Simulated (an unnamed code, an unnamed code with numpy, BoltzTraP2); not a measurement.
# Strain and the band edges of CrAgO2, part 2 of 2

Aim: how do the band edges of CrAgO2 move and split under small strains? The cell was relaxed beforehand at this level; its volume lies 0.2 % over that of the starting entry.

unnamed code; DFT PBEsol+U, scalar-relativistic, plane waves, PAW.

So far. Step 5 (Strained cell: uniform, -0.5 %): The pressure is 2.59 GPa.

## (9) Strained cell: along z, -0.5 %

The opposite sign, so that central differences cancel the even orders.

input.yaml

```yaml
crystal:
  lattice:
    - [1.5003693385, 0.8662384762, 6.0865643184]
    - [-1.5003693385, 0.8662384762, 6.0865643184]
    - [0.0, -1.7324774482, 6.0865642485]
  atoms:
    - { symbol: Cr, position: [0.5, 0.5, 0.5], spin: 2.74 }
    - { symbol: Ag, position: [1.0, 0.0, 0.0] }
    - { symbol: O, position: [0.11288397, 0.11288397, 0.11288397] }
    - { symbol: O, position: [0.88711603, 0.88711603, 0.88711603] }
kpoints:
  mp_grid: { grid: [9, 9, 9] }
hamiltonian:
  xc: pbesol
  hubbard: { sites: [{ species: Cr, l: d, u_eff: 3.7 }] }
scf:
  occupations: { method: gaussian, width: 0.01 }
  n_extra_bands: 7
output:
  forces: true
  stress: true
  eigenvalues: true
  populations: true
  eigenstates:
    kpoints:
      - [-0.089850304, -0.41188791, -0.41188791]
      - [-0.41188791, -0.089850304, -0.41188791]
      - [-0.41188791, -0.41188791, -0.089850304]
      - [0.0, 0.0, 0.0]
      - [-0.211162308, 0.5, 0.211162308]
      - [-0.211162308, 0.211162308, 0.5]
      - [0.5, -0.211162308, 0.211162308]
  write_potential: true
  volumetric_format: npy
magnetization:
  spin_polarized: true
relax:
  adjacent_minimum: "off"
  f_tol: 0.002
  max_steps: 30
```

Started as:

```bash
$ dft run input.yaml --threads 2 --pin off --max-ram 5120MiB --backend cpu --events-out ev --progress --plain --runs-dir out
```

Numbers of over 12 decimals in the logs are rounded to 6 here.

Output:

```text
[...]
Crystal: 4 atoms, lattice volume = 47.463 Å³
Basis set: ecut = 420 eV, 915 PW (Γ), FFT grids on a1−a2, a2, −a2+a3, exchange–correlation on 48×90×48 points (8 copies of the dense FFT grid, shifted against one another)
Bands: 30, of which v1, the nominal top of the filled ones, is band 23 counted from 1 (22 counted from 0)
[...]
- { symbol: Ag, position: [1.0, 5.551115123125783e-17, 0.0] }
    - { symbol: O, position: [0.112934, 0.112934, 0.112934] }
    - { symbol: O, position: [0.887066, 0.887066, 0.887066] }
--- Löwdin populations: 4 sites ---
  site symbol       q [e]    m [muB]
     0     Cr     12.7355     2.9942
     1     Ag     18.4672     0.0400
     2      O      6.8003    -0.0403
     3      O      6.8003    -0.0403
  spilling = 0.004370 (of n_electrons = 45.000000)
[key lines of the parts left out:]
SCF converged after 6 iterations
Magnetization: 3.0000 μB (24.0000 up, 21.0000 down)
Free energy (F): -11991.272055 eV
Fermi energy:    12.999882 eV
P = ⅓ Tr σ = 1.0613 GPa (10.613 kbar)
```

Run time: 13 s. Hardware: 2 threads of AMD EPYC 9R45, shared host; peak memory 0.65 GiB.

From the run's Fermi level; bands 1 to 45 are filled; both spin channels merged, filled and empty levels each in order. Levels at the listed points:

```
     k1       k2       k3  band 43 (eV)  band 44 (eV)  band 45 (eV)  band 46 (eV)  band 47 (eV)  band 48 (eV)
-0.0899  -0.4119  -0.4119          -2.1        -2.032        -1.588        0.8139         1.375         2.837
-0.4119  -0.0899  -0.4119          -2.1        -2.032        -1.588        0.8139         1.375         2.837
-0.4119  -0.4119  -0.0899          -2.1        -2.032        -1.588        0.8139         1.375         2.837
      0        0        0        -2.612        -2.612        -2.292        0.8667         1.315         2.985
-0.2112      0.5   0.2112        -1.987        -1.317       -0.8091           2.3         2.384         3.275
-0.2112   0.2112      0.5        -1.987        -1.317       -0.8091           2.3         2.384         3.275
    0.5  -0.2112   0.2112        -1.987        -1.317       -0.8091           2.3         2.384         3.275
```

## (10) Deformation potentials

Levels of different cells share no zero. Differences between bands need none; single edges are taken against a deep semicore band.

This step: DFT PBEsol+U, scalar-relativistic, plane waves, PAW (unnamed code with numpy post-processing).

Numbers from this step:

```yaml
modulus_for_uniform_scaling_voigt: 165.8 GPa
conduction_volume_potential: -5.23 eV, from the deepest semicore band
valence_volume_potential: -4.351 eV, from the deepest semicore band
longitudinal_constants: 248.1, 248.1, 411.3 GPa, along x, y and z of the run's Cartesian frame, ions relaxed
effective_acoustic_potentials: 5.68, 4.49 eV, electrons and holes, as the scattering model takes them: the volume part, with a shear part where a uniaxial potential or b and d were obtained; below cubic symmetry the r.m.s. over the strain directions that were run, each counted once
bulk_modulus: 155 GPa
volume_deformation_potential_of_the_gap: -0.879 eV, dE_gap/dlnV
pressure_coefficient_of_the_gap: 4 meV/GPa
```

Central differences at +-0.005; hydro per unit volume strain; mean over a degenerate set; potential at the nuclei: smooth potential under a Gaussian of 0.2 Å, mean over atoms; neither reference gives absolute potentials. Deformation, by row:

```
strain        band               point  kx (Å⁻¹)  ky (Å⁻¹)  kz (Å⁻¹)  dE/d(strain), from the electrostatic potential at the nuclei (eV)  the same from the deepest semicore band (eV)  lowest branch less the mean (eV)  highest branch less the mean (eV)
 hydro  conduction    (0.09,0.41,0.41)     0.674     0.389    -0.313                                                                  -                                         -5.23                                 -                                  -
 hydro  conduction                   Γ         0         0         0                                                                  -                                        -6.295                                 -                                  -
 hydro     valence  (-0.79,-0.5,-0.21)     0.605     1.048    -0.514                                                                  -                                        -4.351                                 -                                  -
    xx  conduction    (0.09,0.41,0.41)     0.674     0.389    -0.313                                                                  -                                        -4.793                                 -                                  -
    xx  conduction    (0.09,0.41,0.41)         0    -0.779    -0.313                                                                  -                                        -4.004                                 -                                  -
    xx  conduction                   Γ         0         0         0                                                                  -                                        -2.051                                 -                                  -
    xx     valence  (-0.79,-0.5,-0.21)     0.605     1.048    -0.514                                                                  -                                        -3.569                                 -                                  -
    xx     valence  (-0.79,-0.5,-0.21)      1.21         0     0.514                                                                  -                                        -5.288                                 -                                  -
    zz  conduction    (0.09,0.41,0.41)     0.674     0.389    -0.313                                                                  -                                        -6.616                                 -                                  -
    zz  conduction                   Γ         0         0         0                                                                  -                                         -14.8                                 -                                  -
    zz     valence  (-0.79,-0.5,-0.21)     0.605     1.048    -0.514                                                                  -                                         -4.75                                 -                                  -
```

One per cent more volume, by uniform scaling, moves the gap of 1.61 eV by -9 meV.

## (11) Results

| Item | Value |
| --- | --- |
| modulus for uniform scaling (Voigt) | 165.8 GPa |
| conduction volume potential | -5.23 eV, from the deepest semicore band |
| valence volume potential | -4.351 eV, from the deepest semicore band |
| longitudinal constants | 248.1, 248.1, 411.3 GPa, along x, y and z of the run's Cartesian frame, ions relaxed |
| effective acoustic potentials | 5.68, 4.49 eV, electrons and holes, as the scattering model takes them: the volume part, with a shear part where a uniaxial potential or b and d were obtained; below cubic symmetry the r.m.s. over the strain directions that were run, each counted once |
| bulk modulus | 155 GPa |
| volume deformation potential of the gap | -0.879 eV, dE_gap/dlnV |
| pressure coefficient of the gap | 4 meV/GPa |

What this shows: The gap changes by -0.88 eV per unit of uniform volume strain, and by 4 meV per GPa of hydrostatic pressure. Uniform shrinking of the cell opens the gap. Differences between bands need no reference. Shifts of a single edge depend on the reference, and the one used here is not absolute. Spin–orbit coupling is left out, which can shift and split bands of the heavier elements. The cell carries a net moment that comes from the starting order; the ground state may order otherwise, with other bands. Heavy hole masses rest on level differences of a few meV, which the changing plane-wave count disturbs at this cutoff; they can be off by a quarter. Below cubic symmetry pressure strains the axes unequally, so the pressure coefficient is built from the potentials along the axes and differs from −a/B. With a net moment the two band edges can belong to opposite spins, so this gap need not be an optical one.

[Launcher and loader lines and one remark on files are left out of these logs.]

[Logs are printed without paths, hosts, clocks, repeated set-up lines and the standing remarks that a program may print on its own settings, such as how far it seeks lower states.]

[Hosts, paths, dates, database ids (printed as entryN), source tags and the programs' standing remarks are cut or masked in the printed files.]
